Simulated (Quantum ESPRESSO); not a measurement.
# Monolayer CdCl2: surface electronic structure, part 2 of 2

How far below the vacuum do the levels of monolayer CdCl2 lie, and where along the normal do they sit? Spin–orbit coupling is left out of the bands unless a step names it.

Quantum ESPRESSO 7.5; DFT, PBEsol, plane waves, ultrasoft GBRV pseudopotentials, scalar-relativistic.

So far. Step 2 (The crystal that the slab is cut from): At this level the gap is 2.90 eV on the k-mesh of the self-consistent run, which can miss the band edges.

## (7) Bands by layer

The bands are solved at chosen points on the fixed potential, and their plane-wave coefficients give each state's share by layer.

bands.in reads:

```
&control
  calculation = 'bands'
  prefix = 'pes'
  outdir = './tmp'
  pseudo_dir = './pp'
  verbosity = 'high'
/
&system
  ibrav = 0
  nat = 3
  ntyp = 2
  ecutwfc = 40.0
  ecutrho = 200.0
  occupations = 'smearing'
  nbnd = 21
  smearing = 'fd'
  degauss = 0.00147
/
&electrons
  conv_thr = 1.8e-08
  mixing_beta = 0.3
  electron_maxstep = 120
  mixing_mode = 'local-TF'
  diago_full_acc = .true.
/
ATOMIC_SPECIES
Cl 35.4500 cl_pbesol_v1.4.uspp.F.UPF
Cd 112.4140 cd_pbesol_v1.uspp.F.UPF
CELL_PARAMETERS angstrom
 3.887170260 0.000000000 0.000000000
 -0.000000000 3.887170260 0.000000000
 0.000000000 0.000000000 17.874857450
ATOMIC_POSITIONS crystal
Cl 0.500000000 0.000000000 0.584637160
Cd 0.500000000 0.500000000 0.500000000
Cl 0.000000000 0.500000000 0.415362840
K_POINTS crystal
48
 0.50000000 0.50000000 0.00000000 1
 0.47500000 0.47500000 0.00000000 1
 0.45000000 0.45000000 0.00000000 1
 0.42500000 0.42500000 0.00000000 1
 0.40000000 0.40000000 0.00000000 1
 0.37500000 0.37500000 0.00000000 1
 ! [... 40 more points ...]
 0.50000000 0.42857143 0.00000000 1
 0.50000000 0.46428571 0.00000000 1
```

Started as:

```sh
OMP_NUM_THREADS=1 mpirun -n 4 pw.x -nk 4 -in bands.in > bands.out
```

Elapsed: 44 s, on 4 MPI ranks of Arm Neoverse V1, shared host.

A(k,E), total over k along the path and E. Zero: valence-band maximum.

Values in eV⁻¹, 12 rows by 16 columns, each cell a mean:
```
1.74 1.08 0.39 0.15 0.27 0.80 0.80 0.83 0.54 0.17 0.15 0.15 0.18 0.40 1.07 1.74
0.26 0.37 0.67 0.72 0.27 0.15 0.23 0.18 0.14 0.31 0.58 0.66 0.76 0.67 0.37 0.27
0.06 0.06 0.07 0.17 0.66 0.70 0.46 0.60 0.77 0.61 0.33 0.24 0.12 0.07 0.06 0.06
0.04 0.04 0.04 0.05 0.08 0.22 0.49 0.34 0.12 0.07 0.05 0.05 0.04 0.04 0.04 0.04
0.04 0.04 0.05 0.05 0.06 0.08 0.09 0.09 0.07 0.06 0.06 0.05 0.05 0.05 0.04 0.04
0.07 0.08 0.09 0.10 0.13 0.16 0.19 0.18 0.15 0.14 0.13 0.12 0.11 0.09 0.08 0.07
0.24 0.30 0.48 0.87 1.41 1.80 1.92 1.86 1.58 1.30 1.20 1.15 0.92 0.51 0.30 0.24
2.81 2.75 2.66 2.49 2.37 2.32 2.27 2.28 2.21 2.25 2.29 2.33 2.51 2.54 2.64 2.80
1.41 1.42 1.36 1.20 0.84 0.58 0.54 0.57 0.82 0.96 0.95 0.95 1.03 1.44 1.54 1.42
0.74 0.81 0.86 0.85 0.78 0.70 0.65 0.67 0.78 0.83 0.69 0.58 0.63 0.72 0.77 0.74
0.33 0.25 0.16 0.11 0.08 0.07 0.07 0.07 0.08 0.14 0.33 0.45 0.39 0.30 0.28 0.33
0.05 0.05 0.04 0.04 0.03 0.03 0.03 0.03 0.03 0.04 0.05 0.05 0.05 0.05 0.05 0.05
```
Columns: k along the path (Å⁻¹) from 0 to 2.76; rows upwards: E (eV) from -5.44 to 6.73.

A(k,E), top over k along the path and E. Zero: valence-band maximum.

Ten even steps from '0' (0.01 eV⁻¹) to '9' (1.65 eV⁻¹), each cell a mean:
```
221000000110001100000000000122
111100000011211000000000001111
000011000000000000000001110000
000000010000000001111110000000
000000001100000111000000000000
000000000011111000000000000000
000000000000000000000000000000
000000000000000000000000000000
000000000000000000000000000000
000000000000000000000000000000
000000000000000000000000000000
000000001112221111000000000000
000112345666566654333321111000
555566544445555678999998765555
655544444432223322222224555556
333333211000000012222222344433
111000011111111100000000000111
111111111000000011000000000111
111000000000000000000000000111
000000000000000000000000000000
000000000000000000000000000000
000000000000000000000000000000
```
Columns: k along the path (Å⁻¹) from 0 to 2.76; rows upwards: E (eV) from -5.44 to 6.73.

A(k,E), middle over k along the path and E. Zero: valence-band maximum.

Ten even steps from '_' (0.004 eV⁻¹) to '@' (0.593 eV⁻¹), each cell a mean:
```
@@%%++--..________....______....______..............--++%%@@
######++--..__________..::..____________________..--++######
......::==++--..______________________......::==++==::......
__________..--==::______________..--==++++++==::..__________
______________..--==::..__..::--==--....____________________
__________________..--==++==--::____________________________
________________________..__________________________________
____________________________________________________________
____________________________________________________________
____________________________________________________________
____________________________________________________________
______________________......________________________________
________....::::::--------------::::::::::::........________
----========----------======----======++++++++++++++++==----
%%%%##**++========--::::::::::::::............::--==++**%%%%
::::::::::::::......____..____..::--------------------::::::
____..........::----========----::..............____________
::::----======--::::..........::------::..........::::::::::
------::..__________________________..::--------------------
____________________________________________________________
____________________________________________________________
____________________________________________________________
```
Columns: k along the path (Å⁻¹) from 0 to 2.76; rows upwards: E (eV) from -5.44 to 6.73.

Peaks of A(k,E) at the labelled points: for each region the eleven nearest the zero at most, each over 6 % of that point's highest, and the highest may be left out; weight and spread sum the levels within three half widths or 0.3 eV, so near peaks share levels. Peaks of the spectral function, the first 40 of 46 rows:

| point | weight on | E (eV) | A (1/eV) | weight near the peak | rms spread of levels (eV) |
| --- | --- | --- | --- | --- | --- |
| M | total | -3.34 | 1.673 | 1 | 0 |
| M | total | -1.96 | 1.974 | 1 | 0 |
| M | total | -1.2 | 4.497 | 4 | 0.148 |
| M | total | 6 | 1.841 | 1 | 0 |
| M | total | 6.68 | 3.303 | 2 | 0 |
| M | top | -3.34 | 0.442 | 0.26 | 0 |
| M | top | -1.96 | 0.717 | 0.378 | 0 |
| M | top | -1 | 1.473 | 1.301 | 0.148 |
| M | top | 6 | 0.421 | 0.227 | 0 |
| M | top | 6.68 | 0.778 | 0.472 | 0 |
| M | middle | -3.34 | 0.414 | 0.255 | 0 |
| M | middle | -1.92 | 0.146 | 0.051 | 0 |
| M | middle | -1.22 | 0.742 | 0.522 | 0.104 |
| M | middle | 6 | 0.644 | 0.363 | 0 |
| M | middle | 6.68 | 0.904 | 0.541 | 0 |
| Γ | total | -2.54 | 1.678 | 1 | 0 |
| Γ | total | -0.96 | 3.566 | 3 | 0.236 |
| Γ | total | -0.46 | 2.557 | 5 | 0.43 |
| Γ | total | 0 | 3.587 | 3 | 0.217 |
| Γ | total | 3.68 | 1.632 | 1 | 0 |
| Γ | total | 5.98 | 1.661 | 1 | 0 |
| Γ | top | -2.54 | 0.43 | 0.252 | 0 |
| Γ | top | -0.96 | 1.206 | 0.966 | 0.228 |
| Γ | top | -0.44 | 0.801 | 1.732 | 0.439 |
| Γ | top | 0 | 1.34 | 1.05 | 0.205 |
| Γ | top | 3.68 | 0.34 | 0.205 | 0 |
| Γ | top | 5.98 | 0.51 | 0.31 | 0 |
| Γ | middle | -2.54 | 0.448 | 0.276 | 0 |
| Γ | middle | -0.96 | 0.365 | 0.35 | 0.248 |
| Γ | middle | -0.46 | 0.316 | 0.456 | 0.382 |
| Γ | middle | -0.02 | 0.226 | 0.257 | 0.227 |
| Γ | middle | 3.68 | 0.445 | 0.277 | 0 |
| Γ | middle | 5.98 | 0.19 | 0.117 | 0 |
| X | total | -3.44 | 1.65 | 1 | 0 |
| X | total | -1.96 | 1.752 | 1 | 0 |
| X | total | -0.66 | 4.09 | 4 | 0.277 |
| X | total | -0.1 | 2.137 | 3 | 0.258 |
| X | total | 4.9 | 1.614 | 1 | 0 |
| X | top | -3.44 | 0.183 | 0.101 | 0 |
| X | top | -1.96 | 0.593 | 0.333 | 0 |

States with weight above 0.08 nearest the zero at M of the zone, within the window kept, -3.4 to 6.8 eV (levels that the program groups as degenerate share a row):

| E (eV) | weight, total | weight, top | weight, middle |
| --- | --- | --- | --- |
| -3.35 | 1.00 | 0.26 | 0.26 |
| -1.96 | 1.00 | 0.38 | 0.05 |
| -1.24 | 2.00 | 0.53 | 0.42 |
| -1.01 | 1.00 | 0.37 | 0.07 |
| -0.90 | 1.00 | 0.40 | 0.03 |
| 5.99 | 1.00 | 0.23 | 0.36 |
| 6.69 | 2.00 | 0.47 | 0.54 |

States with weight above 0.08 nearest the zero at Γ of the zone, within the window kept, -3.4 to 6.8 eV (levels that the program groups as degenerate share a row):

| E (eV) | weight, total | weight, top | weight, middle |
| --- | --- | --- | --- |
| -2.54 | 1.00 | 0.25 | 0.28 |
| -0.96 | 2.00 | 0.68 | 0.20 |
| -0.46 | 1.00 | 0.28 | 0.15 |
| 0.00 | 2.00 | 0.77 | 0.11 |
| 3.68 | 1.00 | 0.20 | 0.28 |
| 5.99 | 1.00 | 0.31 | 0.12 |

States with weight above 0.08 nearest the zero at X of the zone, within the window kept, -3.4 to 6.8 eV (levels that the program groups as degenerate share a row):

| E (eV) | weight, total | weight, top | weight, middle |
| --- | --- | --- | --- |
| -3.45 | 1.00 | 0.10 | 0.20 |
| -1.97 | 1.00 | 0.33 | 0.18 |
| -0.82 | 1.00 | 0.46 | 0.12 |
| -0.67 | 1.00 | 0.42 | 0.09 |
| -0.56 | 1.00 | 0.74 | 0.08 |
| -0.08 | 1.00 | 0.00 | 0.04 |
| 4.89 | 1.00 | 0.25 | 0.31 |

## (8) Before relaxation: self-consistent run

The unrelaxed cell shows how much of the result comes from relaxation.

scf.in reads:

```
&control
  calculation = 'scf'
  prefix = 'pes'
  outdir = './tmp'
  pseudo_dir = './pp'
  tprnfor = .true.
/
&system
  ibrav = 0
  nat = 3
  ntyp = 2
  ecutwfc = 40.0
  ecutrho = 200.0
  occupations = 'smearing'
  nbnd = 21
  smearing = 'fd'
  degauss = 0.00147
/
&electrons
  conv_thr = 1.8e-08
  mixing_beta = 0.3
  electron_maxstep = 120
  mixing_mode = 'local-TF'
/
ATOMIC_SPECIES
Cl 35.4500 cl_pbesol_v1.4.uspp.F.UPF
Cd 112.4140 cd_pbesol_v1.uspp.F.UPF
CELL_PARAMETERS angstrom
 4.077075690 0.000000000 0.000000000
 0.000000000 4.077075690 0.000000000
 0.000000000 0.000000000 17.874857451
ATOMIC_POSITIONS crystal
Cl 0.500000000 0.000000000 0.580416234
Cd 0.500000000 0.500000000 0.500000000
Cl 0.000000000 0.500000000 0.419583766
K_POINTS automatic
6 6 1 0 0 0
```

Started as:

```sh
OMP_NUM_THREADS=1 mpirun -n 4 pw.x -nk 4 -in scf.in > scf.out
```

The job ended after 25 s (4 MPI ranks).

Numbers from this step:

| Item | Value |
| --- | --- |
| free energy | -2464.1088 eV |
| Fermi energy | -3.002 eV |
| gap on the k-mesh | 3.617 eV |

## (9) Before relaxation: planar potential

pp.in reads:

```
&inputpp
  prefix = 'pes'
  outdir = './tmp'
  filplot = 'v.dat'
  plot_num = 11
/
```

average.in reads:

```
1
v.dat
1.0
400
3
3.779
```

Started as:

```sh
OMP_NUM_THREADS=1 pp.x -in pp.in > pp.out
OMP_NUM_THREADS=1 average.x < average.in > average.out
```

The job ended after 2.3 s (1 MPI rank).

This step gave:

```yaml
ionisation_potential_upper_face: 7.928 eV
upper_vacuum_level_less_the_lowest_empty_level_kohn_sham_affinity: 4.311 eV
ionisation_potential_lower_face: 7.928 eV
```

From the valence-band maximum. The planar mean, electrostatic potential by z:

| z (Å) | planar mean, electrostatic potential (eV) |
| --- | --- |
| 0.0 | 7.93 |
| 0.5 | 7.93 |
| 1.0 | 7.93 |
| 1.5 | 7.93 |
| 2.0 | 7.93 |
| 2.5 | 7.93 |
| 3.0 | 7.93 |
| 3.5 | 7.93 |
| 4.0 | 7.93 |
| 4.5 | 7.93 |
| 5.0 | 7.92 |
| 5.5 | 7.90 |
| 6.0 | 7.76 |
| 6.5 | 6.98 |
| 7.0 | 2.88 |
| 7.5 | -3.91 |
| 8.0 | 0.185 |
| 8.5 | -0.402 |
| 9.0 | -1.80 |
| 9.5 | 0.205 |
| 10.0 | -1.07 |
| 10.5 | -3.13 |
| 11.0 | 4.58 |
| 11.5 | 7.31 |
| 12.0 | 7.82 |
| 12.5 | 7.91 |
| 13.0 | 7.92 |
| 13.5 | 7.93 |
| 14.0 | 7.93 |
| 14.5 | 7.93 |
| 15.0 | 7.93 |
| 15.5 | 7.93 |
| 16.0 | 7.93 |
| 16.5 | 7.93 |
| 17.0 | 7.93 |
| 17.5 | 7.93 |

## (10) Projected DOS and spectra

projwfc.in reads:

```
&projwfc
  prefix = 'pes'
  outdir = './tmp'
  filpdos = 'pes'
  ngauss = 0
  degauss = 0.00882
  DeltaE = 0.05
  Emin = -33.0
  Emax = 9.0
/
```

Started as:

```sh
OMP_NUM_THREADS=1 mpirun -n 4 projwfc.x -in projwfc.in > projwfc.out
```

Wall time 1.1 s (4 MPI ranks); 4 s of CPU time.

Numbers from this step:

- gap from the DOS mesh: 3.617 eV
- share of occupied states in no projected shell: 0.002 of the occupied states in the window

This run's widths, added to any smearing of the DOS itself: Gaussian 0.15 eV, Lorentzian 0.05 eV plus 0.05 an eV of depth. Table of intensity by binding energy, zero at the valence-band maximum; values in % of the maximum within 13 eV:

| binding energy (eV) | 21.2 eV | 60 eV | 150 eV | 1486.7 eV | 5414.7 eV |
| --- | --- | --- | --- | --- | --- |
| -1.0 | 0.709 | 0.165 | 0.745 | 0.204 | 0.217 |
| -0.5 | 1.70 | 0.269 | 1.74 | 0.352 | 0.354 |
| 0.0 | 45.7 | 4.05 | 45.6 | 6.05 | 5.28 |
| 0.5 | 98.2 | 9.13 | 98.2 | 13.5 | 12.0 |
| 1.0 | 50.6 | 5.26 | 50.7 | 7.70 | 7.52 |
| 1.5 | 41.7 | 3.86 | 42.0 | 6.08 | 6.38 |
| 2.0 | 6.97 | 0.951 | 7.30 | 1.41 | 1.83 |
| 2.5 | 9.43 | 1.32 | 10.3 | 2.14 | 3.44 |
| 3.0 | 17.8 | 2.23 | 19.2 | 3.79 | 6.51 |
| 3.5 | 4.82 | 1.18 | 5.23 | 1.57 | 2.26 |
| 4.0 | 1.39 | 1.25 | 1.60 | 1.33 | 1.45 |
| 4.5 | 1.45 | 2.07 | 1.72 | 2.12 | 2.19 |
| 5.0 | 2.55 | 4.40 | 3.04 | 4.44 | 4.51 |
| 5.5 | 8.74 | 16.4 | 10.4 | 16.5 | 16.5 |
| 6.0 | 49.6 | 94.4 | 58.5 | 94.4 | 94.5 |
| 6.5 | 26.8 | 47.5 | 31.1 | 47.6 | 47.4 |
| 7.0 | 4.53 | 8.06 | 5.38 | 8.10 | 8.16 |
| 7.5 | 1.68 | 2.97 | 2.11 | 3.03 | 3.12 |
| 8.0 | 0.895 | 1.57 | 1.22 | 1.63 | 1.75 |
| 8.5 | 0.562 | 0.976 | 0.882 | 1.05 | 1.20 |
| 9.0 | 0.389 | 0.676 | 0.744 | 0.772 | 0.964 |
| 9.5 | 0.287 | 0.507 | 0.717 | 0.631 | 0.883 |
| 10.0 | 0.221 | 0.408 | 0.783 | 0.577 | 0.921 |
| 10.5 | 0.176 | 0.356 | 0.967 | 0.599 | 1.10 |
| 11.0 | 0.144 | 0.347 | 1.37 | 0.728 | 1.51 |
| 11.5 | - | 0.405 | 2.29 | 1.09 | 2.48 |
| 12.0 | - | 0.651 | 4.95 | 2.18 | 5.31 |
| 12.5 | - | 1.78 | 16.0 | 6.81 | 17.1 |
| 13.0 | - | 3.46 | 32.9 | 13.8 | 35.2 |

Spectra as before, but with a recipe of its own (widths, and in some runs the light), which changes peak heights and what is resolved: Gaussian 0.15 eV, Lorentzian 0.05 eV plus 0.05 times the binding energy, unpolarised light, analyser at 54.7°, emission 0° from the normal, Fermi edge at 300 K; some photon energies differ too.

The two runs compared:

| quantity | this run | base run | difference |
| --- | --- | --- | --- |
| gap from the DOS mesh (eV) | 3.617 | 3.677 | -0.0600 |

The two runs differ clearly in the gap from the DOS mesh: 3.62 eV against 3.68 eV.

## (11) Before relaxation: bands

bands.in: that of step 7 with these lines changed.

```diff
@@ -29,9 +29,9 @@
 CELL_PARAMETERS angstrom
- 3.887170260 0.000000000 0.000000000
- -0.000000000 3.887170260 0.000000000
- 0.000000000 0.000000000 17.874857450
+ 4.077075690 0.000000000 0.000000000
+ 0.000000000 4.077075690 0.000000000
+ 0.000000000 0.000000000 17.874857451
 ATOMIC_POSITIONS crystal
-Cl 0.500000000 0.000000000 0.584637160
+Cl 0.500000000 0.000000000 0.580416234
 Cd 0.500000000 0.500000000 0.500000000
-Cl 0.000000000 0.500000000 0.415362840
+Cl 0.000000000 0.500000000 0.419583766
 K_POINTS crystal
```

Started as:

```sh
OMP_NUM_THREADS=1 mpirun -n 4 pw.x -nk 4 -in bands.in > bands.out
```

Elapsed: 44 s, on 4 MPI ranks.

A(k,E), total over k along the path and E. Zero: valence-band maximum.

Values in eV⁻¹, 12 rows by 16 columns, each cell a mean:
```
2.0 0.9 0.1 0.1 0.6 0.8 0.2 0.6 0.9 0.3 0.0 0.0 0.0 0.1 0.9 2.0
0.7 0.8 0.8 0.5 0.0 0.2 0.8 0.4 0.0 0.0 0.0 0.1 0.6 0.8 0.8 0.7
0.0 0.0 0.0 0.5 0.9 0.4 0.1 0.1 0.6 0.8 0.9 0.9 0.4 0.0 0.0 0.0
0.0 0.0 0.0 0.0 0.0 0.5 0.9 0.8 0.2 0.0 0.0 0.0 0.0 0.0 0.0 0.0
0.0 0.0 0.0 0.0 0.0 0.0 0.0 0.0 0.0 0.0 0.0 0.0 0.0 0.0 0.0 0.0
0.0 0.0 0.0 0.0 0.0 0.0 0.0 0.0 0.0 0.0 0.0 0.0 0.0 0.0 0.0 0.0
0.1 0.1 0.3 0.9 1.6 2.2 2.4 2.3 1.8 1.2 1.0 1.0 0.9 0.3 0.1 0.1
3.8 3.5 3.5 2.9 2.4 2.2 1.9 2.1 2.2 2.4 2.8 2.7 2.7 3.0 3.4 3.7
1.1 1.2 1.0 1.0 1.0 1.0 0.9 1.0 1.1 1.0 0.8 0.9 0.9 1.2 1.1 1.1
0.7 0.9 0.9 0.9 0.5 0.1 0.1 0.1 0.5 1.0 1.0 0.9 1.0 1.0 0.9 0.7
0.2 0.1 0.0 0.0 0.0 0.0 0.0 0.0 0.0 0.0 0.0 0.1 0.1 0.1 0.1 0.2
0.0 0.0 0.0 0.0 0.0 0.0 0.0 0.0 0.0 0.0 0.0 0.0 0.0 0.0 0.0 0.0
```
Columns: k along the path (Å⁻¹) from 0 to 2.63; rows upwards: E (eV) from -5.50 to 7.03.

Peaks of A(k,E) at the labelled points: for each region the eleven nearest the zero at most, each over 6 % of that point's highest, and the highest may be left out; weight and spread sum the levels within three half widths or 0.3 eV, so near peaks share levels. Peaks of the spectral function, the first 40 of 56 rows:

| point | weight on | E (eV) | A (1/eV) | weight near the peak | rms spread of levels (eV) |
| --- | --- | --- | --- | --- | --- |
| M | total | -3.37 | 6.373 | 1 | 0 |
| M | total | -1.67 | 6.494 | 1 | 0 |
| M | total | -1.09 | 13.04 | 3 | 0.127 |
| M | total | -0.83 | 7.104 | 4 | 0.197 |
| M | total | -0.63 | 6.846 | 2 | 0.1 |
| M | total | 5.97 | 6.35 | 1 | 0 |
| M | total | 6.91 | 12.74 | 2 | 0 |
| M | top | -3.37 | 1.563 | 0.245 | 0 |
| M | top | -1.67 | 2.32 | 0.359 | 0 |
| M | top | -1.09 | 3.38 | 0.863 | 0.132 |
| M | top | -0.83 | 2.452 | 1.24 | 0.199 |
| M | top | -0.63 | 2.555 | 0.727 | 0.1 |
| M | top | 5.97 | 1.438 | 0.226 | 0 |
| M | top | 6.91 | 2.938 | 0.461 | 0 |
| M | middle | -3.37 | 1.569 | 0.247 | 0 |
| M | middle | -1.67 | 0.396 | 0.058 | 0 |
| M | middle | -1.09 | 2.938 | 0.545 | 0.098 |
| M | middle | -0.83 | 0.657 | 0.578 | 0.137 |
| M | middle | -0.63 | 0.276 | 0.119 | 0.089 |
| M | middle | 5.97 | 2.278 | 0.359 | 0 |
| M | middle | 6.91 | 3.356 | 0.526 | 0 |
| Γ | total | -2.15 | 6.36 | 1 | 0 |
| Γ | total | -1.01 | 12.63 | 2 | 0 |
| Γ | total | -0.25 | 6.863 | 3 | 0.118 |
| Γ | total | -0.01 | 12.87 | 3 | 0.118 |
| Γ | total | 3.61 | 6.363 | 1 | 0 |
| Γ | total | 5.91 | 6.356 | 1 | 0 |
| Γ | top | -2.15 | 1.711 | 0.269 | 0 |
| Γ | top | -1.01 | 4.65 | 0.737 | 0 |
| Γ | top | -0.25 | 2.15 | 1.127 | 0.111 |
| Γ | top | -0.01 | 5.264 | 1.127 | 0.111 |
| Γ | top | 3.61 | 1.565 | 0.246 | 0 |
| Γ | top | 5.91 | 2.253 | 0.355 | 0 |
| Γ | middle | -2.15 | 1.872 | 0.295 | 0 |
| Γ | middle | -1.01 | 1.545 | 0.244 | 0 |
| Γ | middle | -0.25 | 1.226 | 0.313 | 0.123 |
| Γ | middle | -0.01 | 0.839 | 0.313 | 0.123 |
| Γ | middle | 3.61 | 1.849 | 0.291 | 0 |
| Γ | middle | 5.91 | 0.757 | 0.119 | 0 |
| X | total | -3.21 | 6.353 | 1 | 0 |

Levels are drawn here with a half width of 0.05 eV, so heights of A(k,E) don't compare between steps with other widths.

## (12) Summary of results

```
ionisation potential          : 7.87 eV
electron affinity (Kohn–Sham) : 4.19 eV
```

What this shows: The valence top of monolayer CdCl2 lies 7.87 eV below the vacuum and the lowest empty level 4.19 eV. The gap on the path is direct at Γ. The scalar-relativistic gap is 0.77 eV wider than in the crystal as given, the usual direction, since the bands that disperse along the stacking narrow in few sheets; relaxation of the sheet may add to it. At 21.2 eV the valence spectrum has its highest listed peaks within 10.8 eV at 0.7 eV (Cl 3p) and 6.2 eV (Cd 4d). At 1486.7 eV the valence spectrum has its highest listed peak within 13 eV at 6.2 eV (Cd 4d). The shell named is the one with most of the intensity, cross sections included, not always the one with most states there. In the main run, from 1486.7 eV towards hard X-rays the Cl 3s share grows by 17 points, as its cross section falls more slowly with photon energy than those of the shells it gains on. With the starting cell and positions, the gap moves from 3.68 to 3.62 eV. The structure comes from a computed Materials Project entry, not from a measurement. Semilocal functionals put filled localised shells such as Cd 4d too near the top of the filled states. Spin–orbit coupling is left out, which matters for the heavy atoms here. The affinity uses the Kohn–Sham gap, which is too small, so the true affinity is lower and the true ionisation potential usually higher.

[Logs are printed without paths, hosts, clocks, repeated set-up lines and the standing remarks that a program may print on its own settings, such as how far it seeks lower states.]

[Hosts, paths, dates, database ids (printed as entryN), source tags and the programs' standing remarks are cut or masked in the printed files.]

[Maps of the electrostatic potential energy from the unnamed code leave out the sawtooth potential of an applied field or a dipole correction, so their vacuum need not be flat; work functions include it.]
